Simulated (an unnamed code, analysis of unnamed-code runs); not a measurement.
## Charge state 0 of F_i (6-fold void) in Ba2ZnF6 (I4/mmm)

Aim: the structure, spin and electronic states of F_i (6-fold void) in Ba2ZnF6 (I4/mmm) with charge 0. The model is a cell of 54 host atoms with 1 F put in.

Calculated with the unnamed code; plane-wave PAW DFT, PBEsol; relaxation and single points of a defect supercell.

## (1) The starting structure

The cell holds 55 atoms: 12 Ba, 6 Zn and 37 F. Cell: a = 8.216 Å, b = 12.323 Å, c = 8.441 Å, α = 104.1°, β = 104.1°, γ = 90.0°. It derives from Ba2ZnF6 (space group I4/mmm). Nearest the centre at fractional (0.931, 0.800, 0.750): F55 at 0.00 Å, F50 at 1.92 Å, Ba46 at 1.96 Å, F53 at 1.99 Å, F23 at 2.06 Å, F27 at 2.11 Å, Ba37 at 2.20 Å, Zn48 at 2.80 Å.

The host's dielectric constants go in as inputs: (2.72, 2.72, 2.66) for the electrons alone, (22.51, 22.51, 20.31) with the ions, from a response run on this crystal (DFPT, PBEsol) at that run's own cell.

The cell's shortest repeat is 8.2 Å. The defect is built on the structure that the defect-free cell relaxes to from random displacements, which lies below the symmetric one at these k-points.

The run is spin-polarised, with the moment locked to 1 μB.

## (2) Relaxing the atoms, PBEsol

Each atom starts 0.05 Å or so off its site in a random direction. Forces are taken at the zone centre alone. The electron count is odd, so at least one spin is unpaired; this run locks the moment at 1 μB.

Input file q0_M1.relax_smeared/input.yaml:

```yaml
crystal:
  lattice:
    - [0.0, -8.21559587, 0.0]
    - [12.32339381, 0.0, 0.0]
    - [-2.05389897, 2.05389897, 7.92570126]
  atoms:
    - { symbol: Ba, position: [0.42395473, 0.28272228, 0.69474323] }
    - { symbol: Ba, position: [0.07714702, 0.05167193, 0.30799799] }
    - { symbol: Zn, position: [0.25452557, 0.1666222, -0.00010647] }
    - { symbol: F, position: [0.2668996, 0.21041729, 0.23666752] }
    - { symbol: F, position: [0.22267827, 0.12136423, 0.75998073] }
    - { symbol: F, position: [0.28542775, -0.00079468, 0.00690804] }
    - { symbol: F, position: [0.12389019, 0.25236777, 0.51293648] }
    - { symbol: F, position: [0.37592177, 0.0823624, 0.49175507] }
    - { symbol: F, position: [-0.01222451, 0.15887785, -0.04889434] }
    - { symbol: Ba, position: [0.42386805, 0.61534048, 0.6966615] }
    - { symbol: Ba, position: [0.07279649, 0.38424565, 0.30552644] }
    - { symbol: Zn, position: [0.24713371, 0.50122883, -0.00195162] }
    - { symbol: F, position: [0.31161117, 0.54081328, 0.24074714] }
    - { symbol: F, position: [0.18718903, 0.46601067, 0.75567711] }
    - { symbol: F, position: [0.28476724, 0.33353257, -0.00979315] }
    - { symbol: F, position: [0.12547869, 0.58405018, 0.4977165] }
    - { symbol: F, position: [0.374047, 0.41591205, 0.49790831] }
    - { symbol: F, position: [-0.00024535, 0.46449229, 0.0005078] }
    - { symbol: Ba, position: [0.4261571, 0.94962831, 0.69704093] }
    - { symbol: Ba, position: [0.07730203, 0.71731847, 0.30222717] }
    - { symbol: Zn, position: [0.24932545, 0.83206423, 0.00174033] }
    - { symbol: F, position: [0.32202855, 0.86815471, 0.24432917] }
    - { symbol: F, position: [0.18300761, 0.79323606, 0.7589177] }
    - { symbol: F, position: [0.19318314, 0.66708574, 0.00055415] }
    - { symbol: F, position: [0.12431915, 0.91564597, 0.49929388] }
    - { symbol: F, position: [0.37666453, 0.75042183, 0.50330202] }
    - { symbol: F, position: [0.00359752, 0.87000903, 0.01275485] }
    - { symbol: Ba, position: [0.91802041, 0.28488575, 0.69845747] }
    - { symbol: Ba, position: [0.57844666, 0.04710239, 0.29926834] }
    - { symbol: Zn, position: [0.74539291, 0.16661704, -0.00031576] }
    - { symbol: F, position: [0.84782175, 0.20118279, 0.23755999] }
    - { symbol: F, position: [0.66031691, 0.13279489, 0.75895019] }
    - { symbol: F, position: [0.71318561, -0.0033177, -0.0129484] }
    - { symbol: F, position: [0.62233623, 0.24824337, 0.48638889] }
    - { symbol: F, position: [0.87673651, 0.08439743, 0.5096113] }
    - { symbol: F, position: [0.51508751, 0.17600776, 0.06031722] }
    - { symbol: Ba, position: [0.92345722, 0.61585519, 0.69486812] }
    - { symbol: Ba, position: [0.57067472, 0.38536594, 0.29582898] }
    - { symbol: Zn, position: [0.75174999, 0.50167545, 0.00126451] }
    - { symbol: F, position: [0.80886557, 0.54329649, 0.24400094] }
    - { symbol: F, position: [0.68837906, 0.45883582, 0.75796678] }
    - { symbol: F, position: [0.71804816, 0.33576938, 0.00638044] }
    - { symbol: F, position: [0.62283689, 0.58290754, 0.49883997] }
    - { symbol: F, position: [0.86997494, 0.41615303, 0.4977314] }
    - { symbol: F, position: [0.49993032, 0.5332278, -0.00025274] }
    - { symbol: Ba, position: [0.92763981, 0.94781225, 0.70127805] }
    - { symbol: Ba, position: [0.57672162, 0.71776247, 0.3042902] }
    - { symbol: Zn, position: [0.75234437, 0.83165452, -0.00089764] }
    - { symbol: F, position: [0.80137653, 0.87540197, 0.2416708] }
    - { symbol: F, position: [0.69923223, 0.7879788, 0.7568153] }
    - { symbol: F, position: [0.80646433, 0.66671515, 0.00248241] }
    - { symbol: F, position: [0.62995315, 0.91741003, 0.50558753] }
    - { symbol: F, position: [0.87585913, 0.75022853, 0.49913601] }
    - { symbol: F, position: [0.49869596, 0.79923431, -0.00942876] }
    - { symbol: F, position: [0.930564, 0.799821, 0.75] }
  host:
    repeats: [1, 1, 1]
    atoms:
      - { symbol: Ba, position: [0.42395473, 0.28272228, 0.69474323] }
      - { symbol: Ba, position: [0.07714702, 0.05167193, 0.30799799] }
      # ... 52 more atoms of the perfect host
basis:
  ecutwfc: 420
  xc_grid: 2
hamiltonian:
  xc: pbesol
  pseudopotentials: { kind: paw, paw: { folder: soft_1 }, xc_functional: pbe }
kpoints:
  mp_grid: { grid: [1, 1, 1] }
magnetization:
  spin_polarized: true
  initial_magnetization: 1
  spin_locking: { lock_magnetization: hard }
scf:
  occupations: { method: fermi_dirac, width: 0.01 }
  max_iter: 60
output:
  forces: true
  charged_corrections:
    epsilon: [2.72, 2.72, 2.66]
    static_epsilon: [22.51, 22.51, 20.31]
    defect_position: [0.930564, 0.799821, 0.75]
relax:
  f_tol: 0.01
  max_steps: 80
  random_displacement: { amplitude: 0.05, seed: 9065 }
checkpoint:
  write: "../q0_M1.relax_smeared.run"
  compress: false
  write_wavefunctions: true
  write_every: 100000
```

The run is started by

```bash
$ dft run input.yaml --threads 4 --pin off --max-ram 11304MiB --backend cpu --events-out ev --progress --plain --runs-dir out
```

Numbers of over 12 decimals in the logs are rounded to 6 here.

Log:

```text
[... repeated set-up lines and file paths are left out, and long positions are rounded to six places ...]
Engine: dft, aarch64-unknown-linux-gnu
Pseudopotentials: kind: paw
Pseudopotential: Ba, paw, valence charge 10, recommended cutoff 420 eV (normal), soft_1/Ba.paw
Pseudopotential: Zn, paw, valence charge 12, recommended cutoff 420 eV (normal), soft_1/Zn.paw
Pseudopotential: F, paw, valence charge 7, recommended cutoff 420 eV (normal), soft_1/F.paw
Functional definition: PBEsol
  exchange = pbesol_x
  correlation = pbesol_c
Crystal: 55 atoms, lattice volume = 802.430 Å³
Basis set: ecut = 420 eV, 15695 PW (Γ), exchange–correlation on 120×180×120 points (8 copies of the dense FFT grid, shifted against one another)
Bands: 281, of which v1, the nominal top of the filled ones, is band 226 counted from 1 (225 counted from 0)
Symmetry: 1 space group operations
k-points: 1
Non-local potential: Ba, projectors of the file, l = 0: 3, l = 1: 2, l = 2: 2, l = 3: 2
Non-local potential: Zn, projectors of the file, l = 0: 2, l = 1: 2, l = 2: 3, l = 3: 1
Non-local potential: F, projectors of the file, l = 0: 2, l = 1: 2, l = 2: 1
PAW form: soft (Blöchl's): semilocal exchange-correlation on the pseudo side does not see the compensation charge
PAW frozen core: Ba, regenerated for the run's functional, and the local potential with it (the file was generated under x = pbe(κ = 0.804, μ = 0.219515), c = pbe(β = 0.066725))
PAW frozen core: Zn, regenerated for the run's functional, and the local potential with it (the file was generated under x = pbe(κ = 0.804, μ = 0.219515), c = pbe(β = 0.066725))
PAW frozen core: F, regenerated for the run's functional, and the local potential with it (the file was generated under x = pbe(κ = 0.804, μ = 0.219515), c = pbe(β = 0.066725))
PAW one-centre angular grid: Ba, 194 points (default); XC on 64 Gauss nodes
PAW one-centre angular grid: Zn, 590 points (default); XC on 64 Gauss nodes
PAW one-centre angular grid: F, 110 points (default); XC on 64 Gauss nodes
Initial density: superposition of atomic densities (chi_scale 0.1, normalization cell, long waves kept (reshape's long-wave potential 0.40 eV rms))
Starting moments: Σ|m| = 1 μB on 55 of 55 sites
Initial wavefunctions: pseudopotential atomic-orbital guess
Functional: x = pbesol(κ = 0.804, μ = 0.123457), c = pbesol(β = 0.046)
SCF iter   1: F=—  HF=-119791.376845 eV  |F-HF|=—  |Δ(HF+E_count)|=         —  Δρ=9.14e-2 (↑8.79e-2 ↓9.14e-2)  dr2=2.21e2  dr2_m=6.30e-1  M=1.000 μB ∫|m|=1.097 μB  β_m=0.30  ethr=3.10e-3  ⟨swp⟩=9.0  Hψ=3190  notcnv=0  defer=80
preconditioner: auto → Resta (q_TF=auto, 2.478 Å⁻¹)  ε∞=5.1  [insulator: Δε(μ)=0.601 eV  Ē_g=13.399 eV  σ=0.010 eV  W_gap=1.00  n_scr=202 (ndim 8)  ℏωp=27.1 eV  f_vac=0.000  D(μ)=0.00/eV (n_scr^D=0)  ε∞_Penn≈5.1]
spin=Collinear: Resta preconditioning applied to the charge; magnetization (m = ρ↑ − ρ↓) channel mixes plain (no charge-response kernel on spin).
SCF iter   2: F=—  HF=-119741.900975 eV  |F-HF|=—  |Δ(HF+E_count)|=    4.95e1  Δρ=3.19e-2 (↑2.89e-2 ↓3.19e-2)  dr2=3.76e1  dr2_m=4.98e-1  M=1.000 μB ∫|m|=1.090 μB  β_m=0.37  ethr=3.10e-3  ⟨swp⟩=4.0  Hψ=1318  notcnv=0  defer=101
SCF iter   3: F=—  HF=-119732.414580 eV  |F-HF|=—  |Δ(HF+E_count)|=    9.49e0  Δρ=1.80e-2 (↑1.30e-2 ↓1.80e-2)  dr2=1.11e1  dr2_m=3.04e-1  M=1.000 μB ∫|m|=1.081 μB  β_m=0.59  ethr=3.10e-3  ⟨swp⟩=5.0  Hψ=989  notcnv=0  defer=96
SCF iter   4: F=—  HF=-119730.234453 eV  |F-HF|=—  |Δ(HF+E_count)|=    2.18e0  Δρ=2.41e-2 (↑1.02e-2 ↓2.41e-2)  dr2=6.86e0  dr2_m=5.79e-1  M=1.000 μB ∫|m|=1.119 μB  β_m=0.52  ethr=2.46e-3  ⟨swp⟩=4.0  Hψ=1098  notcnv=0  defer=102
SCF iter   5: F=—  HF=-119728.808352 eV  |F-HF|=—  |Δ(HF+E_count)|=    1.43e0  Δρ=2.22e-2 (↑3.89e-3 ↓2.22e-2)  dr2=5.91e0  dr2_m=7.93e-1  M=1.000 μB ∫|m|=1.171 μB  β_m=0.65  ethr=1.52e-3  ⟨swp⟩=3.5  Hψ=1090  notcnv=0  defer=103
SCF iter   6: F=—  HF=-119728.951510 eV  |F-HF|=—  |Δ(HF+E_count)|=   1.43e-1  Δρ=1.64e-2 (↑4.22e-3 ↓1.64e-2)  dr2=1.93e0  dr2_m=4.41e-1  M=1.000 μB ∫|m|=1.122 μB  β_m=0.59  ethr=1.31e-3  ⟨swp⟩=4.0  Hψ=751  notcnv=0  defer=103
SCF iter   7: F=—  HF=-119728.706279 eV  |F-HF|=—  |Δ(HF+E_count)|=   2.45e-1  Δρ=1.16e-2 (↑1.69e-3 ↓1.16e-2)  dr2=9.93e-1  dr2_m=2.50e-1  M=1.000 μB ∫|m|=1.119 μB  β_m=0.70  ethr=4.28e-4  ⟨swp⟩=8.0  Hψ=1122  notcnv=0  defer=100
SCF iter   8: F=—  HF=-119728.661814 eV  |F-HF|=—  |Δ(HF+E_count)|=   4.45e-2  Δρ=8.15e-3 (↑1.28e-3 ↓8.15e-3)  dr2=5.50e-1  dr2_m=1.08e-1  M=1.000 μB ∫|m|=1.106 μB  β_m=0.64  ethr=2.20e-4  ⟨swp⟩=5.0  Hψ=889  notcnv=0  defer=100
SCF iter   9: F=—  HF=-119728.610648 eV  |F-HF|=—  |Δ(HF+E_count)|=   5.12e-2  Δρ=5.38e-3 (↑5.86e-4 ↓5.38e-3)  dr2=2.47e-1  dr2_m=5.23e-2  M=1.000 μB ∫|m|=1.102 μB  β_m=0.82  ethr=1.22e-4  ⟨swp⟩=2.5  Hψ=707  notcnv=0  defer=100
SCF iter  10: F=—  HF=-119728.583452 eV  |F-HF|=—  |Δ(HF+E_count)|=   2.72e-2  Δρ=6.04e-3 (↑9.26e-4 ↓6.04e-3)  dr2=2.38e-1  dr2_m=6.58e-2  M=1.000 μB ∫|m|=1.102 μB  β_m=0.63  ethr=5.49e-5  ⟨swp⟩=6.5  Hψ=953  notcnv=0  defer=100
SCF iter  11: F=—  HF=-119728.565600 eV  |F-HF|=—  |Δ(HF+E_count)|=   1.79e-2  Δρ=1.90e-3 (↑2.78e-4 ↓1.90e-3)  dr2=5.21e-2  dr2_m=6.14e-3  M=1.000 μB ∫|m|=1.096 μB  β_m=0.55  ethr=5.28e-5  ⟨swp⟩=5.0  Hψ=729  notcnv=0  defer=100
SCF iter  12: F=—  HF=-119728.559124 eV  |F-HF|=—  |Δ(HF+E_count)|=   6.48e-3  Δρ=1.82e-3 (↑1.57e-4 ↓1.82e-3)  dr2=3.10e-2  dr2_m=5.87e-3  M=1.000 μB ∫|m|=1.095 μB  β_m=0.63  ethr=1.16e-5  ⟨swp⟩=5.5  Hψ=587  notcnv=0  defer=100
SCF iter  13: F=—  HF=-119728.559189 eV  |F-HF|=—  |Δ(HF+E_count)|=   6.53e-5  Δρ=4.14e-3 (↑2.04e-4 ↓4.14e-3)  dr2=9.75e-2  dr2_m=3.12e-2  M=1.000 μB ∫|m|=1.095 μB  β_m=0.47  ethr=6.87e-6  ⟨swp⟩=7.0  Hψ=649  notcnv=0  defer=100  recentre
SCF iter  14: F=—  HF=-119728.557038 eV  |F-HF|=—  |Δ(HF+E_count)|=   2.15e-3  Δρ=6.82e-4 (↑9.59e-5 ↓6.82e-4)  dr2=6.13e-3  dr2_m=8.29e-4  M=1.000 μB ∫|m|=1.093 μB  β_m=0.43  ethr=6.87e-6  ⟨swp⟩=5.0  Hψ=627  notcnv=0  defer=100
SCF iter  15: F=—  HF=-119728.559234 eV  |F-HF|=—  |Δ(HF+E_count)|=   2.20e-3  Δρ=4.18e-3 (↑4.19e-5 ↓4.18e-3)  dr2=1.77e-1  dr2_m=3.23e-2  M=1.000 μB ∫|m|=1.097 μB  β_m=0.27  ethr=1.36e-6  ⟨swp⟩=5.5  Hψ=804  notcnv=0  defer=100  recentre
SCF iter  16: F=—  HF=-119728.557887 eV  |F-HF|=—  |Δ(HF+E_count)|=   1.35e-3  Δρ=1.21e-3 (↑6.48e-5 ↓1.21e-3)  dr2=1.69e-2  dr2_m=2.67e-3  M=1.000 μB ∫|m|=1.094 μB  β_m=0.20  ethr=1.36e-6  ⟨swp⟩=6.0  Hψ=862  notcnv=0  defer=100
[...]
SCF iter   7: F=—  HF=-119732.587731 eV  |F-HF|=—  |Δ(HF+E_count)|=   1.04e-4  Δρ=1.07e-3 (↑5.20e-4 ↓1.07e-3)  dr2=1.41e-2  dr2_m=1.58e-3  M=1.000 μB ∫|m|=1.112 μB  β_m=0.17  ethr=2.91e-6  ⟨swp⟩=1.0  Hψ=468  notcnv=0  defer=94
SCF iter   8: F=—  HF=-119732.586660 eV  |F-HF|=—  |Δ(HF+E_count)|=   1.07e-3  Δρ=3.36e-4 (↑1.10e-4 ↓3.36e-4)  dr2=1.28e-3  dr2_m=1.81e-4  M=1.000 μB ∫|m|=1.111 μB  β_m=0.30  ethr=2.91e-6  ⟨swp⟩=2.0  Hψ=784  notcnv=0  defer=94
SCF iter   9: F=—  HF=-119732.586714 eV  |F-HF|=—  |Δ(HF+E_count)|=   5.34e-5  Δρ=1.25e-4 (↑5.79e-5 ↓1.25e-4)  dr2=1.65e-4  dr2_m=2.31e-5  M=1.000 μB ∫|m|=1.111 μB  β_m=0.39  ethr=2.84e-7  ⟨swp⟩=1.0  Hψ=468  notcnv=0  defer=94
SCF iter  10: F=—  HF=-119732.586721 eV  |F-HF|=—  |Δ(HF+E_count)|=   7.27e-6  Δρ=1.14e-4 (↑1.77e-5 ↓1.14e-4)  dr2=1.40e-4  dr2_m=2.19e-5  M=1.000 μB ∫|m|=1.111 μB  β_m=0.30  ethr=3.65e-8  ⟨swp⟩=1.0  Hψ=468  notcnv=0  defer=94
SCF iter  11: F=—  HF=-119732.586722 eV  |F-HF|=—  |Δ(HF+E_count)|=   9.45e-7  Δρ=1.30e-4 (↑8.15e-6 ↓1.30e-4)  dr2=1.98e-4  dr2_m=3.10e-5  M=1.000 μB ∫|m|=1.111 μB  β_m=0.51  ethr=3.11e-8  ⟨swp⟩=1.0  Hψ=468  notcnv=0  defer=94
SCF iter  12: F=—  HF=-119732.586717 eV  |F-HF|=—  |Δ(HF+E_count)|=   5.51e-6  Δρ=7.96e-5 (↑4.14e-6 ↓7.96e-5)  dr2=7.47e-5  dr2_m=1.14e-5  M=1.000 μB ∫|m|=1.111 μB  β_m=0.49  ethr=3.11e-8  ⟨swp⟩=1.0  Hψ=468  notcnv=0  defer=94
SCF iter  13: F=—  HF=-119732.587601 eV  |F-HF|=—  |Δ(HF+E_count)|=   8.84e-4  Δρ=2.00e-5 (↑2.12e-6 ↓2.00e-5)  dr2=4.81e-6  dr2_m=6.92e-7  M=1.000 μB ∫|m|=1.111 μB  β_m=0.38  ethr=1.66e-8  ⟨swp⟩=1.0  Hψ=468  notcnv=0  defer=94
SCF iter  14: F=—  HF=-119732.587600 eV  |F-HF|=—  |Δ(HF+E_count)|=   2.06e-8  Δρ=1.71e-5 (↑1.16e-6 ↓1.71e-5)  dr2=3.16e-6  dr2_m=5.40e-7  M=1.000 μB ∫|m|=1.111 μB  β_m=0.32  ethr=1.07e-9  ⟨swp⟩=1.0  Hψ=468  notcnv=0  defer=94
SCF iter  15: F=—  HF=-119732.587600 eV  |F-HF|=—  |Δ(HF+E_count)|=   4.95e-8  Δρ=6.20e-6 (↑8.36e-7 ↓6.20e-6)  dr2=4.02e-7  dr2_m=7.35e-8  M=1.000 μB ∫|m|=1.111 μB  β_m=0.51  ethr=7.02e-10  ⟨swp⟩=1.0  Hψ=468  notcnv=0  defer=94
iter 16 did not close the SCF: its close was put off for a magnetic moment that had not settled (scf_convergence_deferred on its scf_iter line)
SCF iter  16: F=-119732.587600 eV  HF=-119732.587600 eV  |F-HF|=2.71e-8  |Δ(HF+E_count)|=  2.76e-10  Δρ=1.67e-6 (↑4.16e-7 ↓1.67e-6)  dr2=3.14e-8  dr2_m=4.35e-9  M=1.000 μB ∫|m|=1.111 μB  β_m=0.43  ethr=2.22e-11  ⟨swp⟩=2.0  Hψ=1317  notcnv=0
SCF iter  17: F=—  HF=-119732.587600 eV  |F-HF|=—  |Δ(HF+E_count)|=   2.48e-8  Δρ=1.37e-5 (↑3.33e-7 ↓1.37e-5)  dr2=2.27e-6  dr2_m=3.37e-7  M=1.000 μB ∫|m|=1.111 μB  β_m=0.24  ethr=6.97e-12  ⟨swp⟩=2.0  Hψ=741  notcnv=0  defer=94  recentre
iter 18 did not close the SCF: its close was put off for a magnetic moment that had not settled (scf_convergence_deferred on its scf_iter line)
SCF iter  18: F=-119732.587600 eV  HF=-119732.587600 eV  |F-HF|=3.90e-9  |Δ(HF+E_count)|=   2.53e-8  Δρ=6.42e-7 (↑1.65e-7 ↓6.42e-7)  dr2=5.31e-9  dr2_m=7.20e-10  M=1.000 μB ∫|m|=1.111 μB  β_m=0.31  ethr=6.97e-12  ⟨swp⟩=1.5  Hψ=1300  notcnv=0
SCF iter  19: F=-119732.587600 eV  HF=-119732.587600 eV  |F-HF|=1.60e-10  |Δ(HF+E_count)|=  2.62e-10  Δρ=2.06e-7 (↑1.05e-7 ↓2.06e-7)  dr2=6.62e-10  dr2_m=6.51e-11  M=1.000 μB ∫|m|=1.111 μB  ethr=1.18e-12  ⟨swp⟩=1.0  Hψ=1038  notcnv=0
SCF 19 converged in 19 iterations: F = -119732.587600 eV  dr2 = 6.62e-10
relax step  19: F+E_penalty+E_count = -119732.58760045 eV  Δ(F+E_penalty+E_count) = -1.089e-3 eV  max|allowed force component| = 5.825e-3 eV/Å  Δτ_max = 0.0378 Å  (19 SCF iters, accepted)
NSCF: frozen V_eff on 1 k-points
the band table was solved once a step of the walk had ended and its energy, with any forces and stress, was formed, with the checks that follow a solve (2303 applications of the Hamiltonian). They found nothing against the state; [...]
SCF converged after 19 iterations
Stability checked in part: among states of this total moment the steps that led to this state did not find it unstable. No probe was made; neither looks for a lower state of another moment (fixed_total_moment; see scf.lower_state_search)
Magnetization: 1.0000 μB (226.0000 up, 225.0000 down)
Absolute magnetization: 1.1054 μB (∫|ρ↑−ρ↓|, with the PAW one-centre terms)
Spin contamination: 0.0004 ħ² per cell (⟨S²⟩ above its minimum at these occupations)
Per-site moments (μB) at R_I (Å): [(5.518079840534957e-6, 1.049350), (0.000505447, 1.028777), (0.035326, 0.790508), [... 52 left out ...]
Free energy (F): -119732.587600 eV
Harris-Foulkes:  -119732.587600 eV  (|F-HF|=1.60e-10)
Internal energy: -119732.575016 eV  (E = F + TS)
E sigma→0 (E₀):  -119732.581308 eV
Entropy (-TS):   -0.012585 eV (-0.229 meV/atom)
Fermi energy:    5.479650 (↑ 8.044030, ↓ 5.479646) eV
--- Per-component energies (eV) ---
  E_band       = -887.532505
  E_kinetic    = 10114.919938
  E_local      = -38010.175568  (includes V_loc(G=0)·N_el)
  E_nonlocal   = 9339.396263
  E_hartree    = 14449.134663
  E_xc         = -5648.266624
  E_vxc        = -5490.455090  (∫ρ·V_xc dr)
  E_paw        = -79825.508172  (= ΣΔE_a)
  E_vpaw       = -5739.511715  (= ΣTr[D̂ρ^β])
  E_aug_tail   = 0.024231  (compensation charges beyond the density's cutoff)
  E_ewald      = -30160.271511
  E_core_change = 8.171764  (= ΣΔE_core)
  E_smearing   = -0.012585  (= −TS)
  E_closure    = -0.000000  (closes the sum)
  Σ components = -119732.587600   (vs F -119732.587600, Δ=0.00e0)
--- Forces (eV/Å), atoms counted from 1 ---
  atom   1  Ba     0.00198920    -0.00014117     0.00026683
  atom   2  Ba     0.00155551     0.00125794     0.00288776
  [... 18 atoms left out ...]
  atom  21  Zn    -0.00315651     0.00396238    -0.00012965
  [... 1 atom left out ...]
  atom  23  F     -0.00168649    -0.00253464    -0.00286658
  [... 3 atoms left out ...]
  atom  27  F      0.00177347    -0.00582493     0.00292619
  [... 9 atoms left out ...]
  atom  37  Ba    -0.00143185     0.00027828     0.00077575
  [... 8 atoms left out ...]
  atom  46  Ba     0.00187482     0.00165827     0.00027661
  [... 1 atom left out ...]
  atom  48  Zn    -0.00024649     0.00453257     0.00007623
  [... 1 atom left out ...]
  atom  50  F     -0.00020898     0.00190894    -0.00164596
  atom  51  F      0.00172743     0.00198208    -0.00022939
  [... 1 atom left out ...]
  atom  53  F     -0.00083850     0.00052921    -0.00196468
  [... 1 atom left out ...]
  atom  55  F      0.00253642    -0.00121766     0.00513056
  max |Σ_I F_I| component: 1.14e-5 eV/Å
--- Band table (eV) ---
  k-point 0 ↑: bands = ["-18.4243", "-18.2446", "-18.2072", "-18.1818", [... 273 left out ...] "15.5357", "15.5684", "15.5920", "15.6596"]
  k-point 0 ↓: bands = ["-18.4231", "-18.2441", "-18.2055", "-18.1812", [... 273 left out ...] "15.5387", "15.5704", "15.5943", "15.6648"]
--- Relaxed structure (19 steps of the walk, 19 accepted, 0 SCFs on fresh bases) ---
  F+E_penalty+E_count = -119732.58760045 eV   max|allowed force component| = 5.825e-3 eV/Å
  atoms:
    - { symbol: Ba, position: [0.429626, 0.284473, 0.697020] }
    - { symbol: Ba, position: [0.084977, 0.060112, 0.307660] }
    [... 18 atoms left out ...]
    - { symbol: Zn, position: [0.260989, 0.834384, 0.016207] }
    [... 1 atom left out ...]
    - { symbol: F, position: [0.208494, 0.800053, 0.773514] }
    [... 3 atoms left out ...]
    - { symbol: F, position: [0.080849, 0.865139, 0.131642] }
    [... 9 atoms left out ...]
    - { symbol: Ba, position: [0.917128, 0.614226, 0.689723] }
    [... 8 atoms left out ...]
    - { symbol: Ba, position: [0.940125, 0.954625, 0.693400] }
    [... 1 atom left out ...]
    - { symbol: Zn, position: [0.737481, 0.826079, -0.022823] }
    [... 1 atom left out ...]
    - { symbol: F, position: [0.610965, 0.786615, 0.742872] }
    - { symbol: F, position: [0.784616, 0.660550, -0.011249] }
    [... 1 atom left out ...]
    - { symbol: F, position: [0.875563, 0.751407, 0.497796] }
    [... 1 atom left out ...]
    - { symbol: F, position: [0.913906, 0.814833, 0.856185] }
```

The job ended after 6.7 min (4 threads of Arm Neoverse V1, shared host; peak memory 1.7 GiB; 26 min of CPU time).

[end of part 1 of 2]

[Logs are printed without paths, hosts, clocks, repeated set-up lines and the standing remarks that a program may print on its own settings, such as how far it seeks lower states.]

[Hosts, paths, dates, database ids (printed as entryN), source tags and the programs' standing remarks are cut or masked in the printed files.]

[A defect's name tells the site on which it was built; relaxed atoms can leave that site.]

[For some hosts the program warned that the k-mesh of the response run may be too coarse for force constants and the static dielectric constant; such warnings are not shown here.]
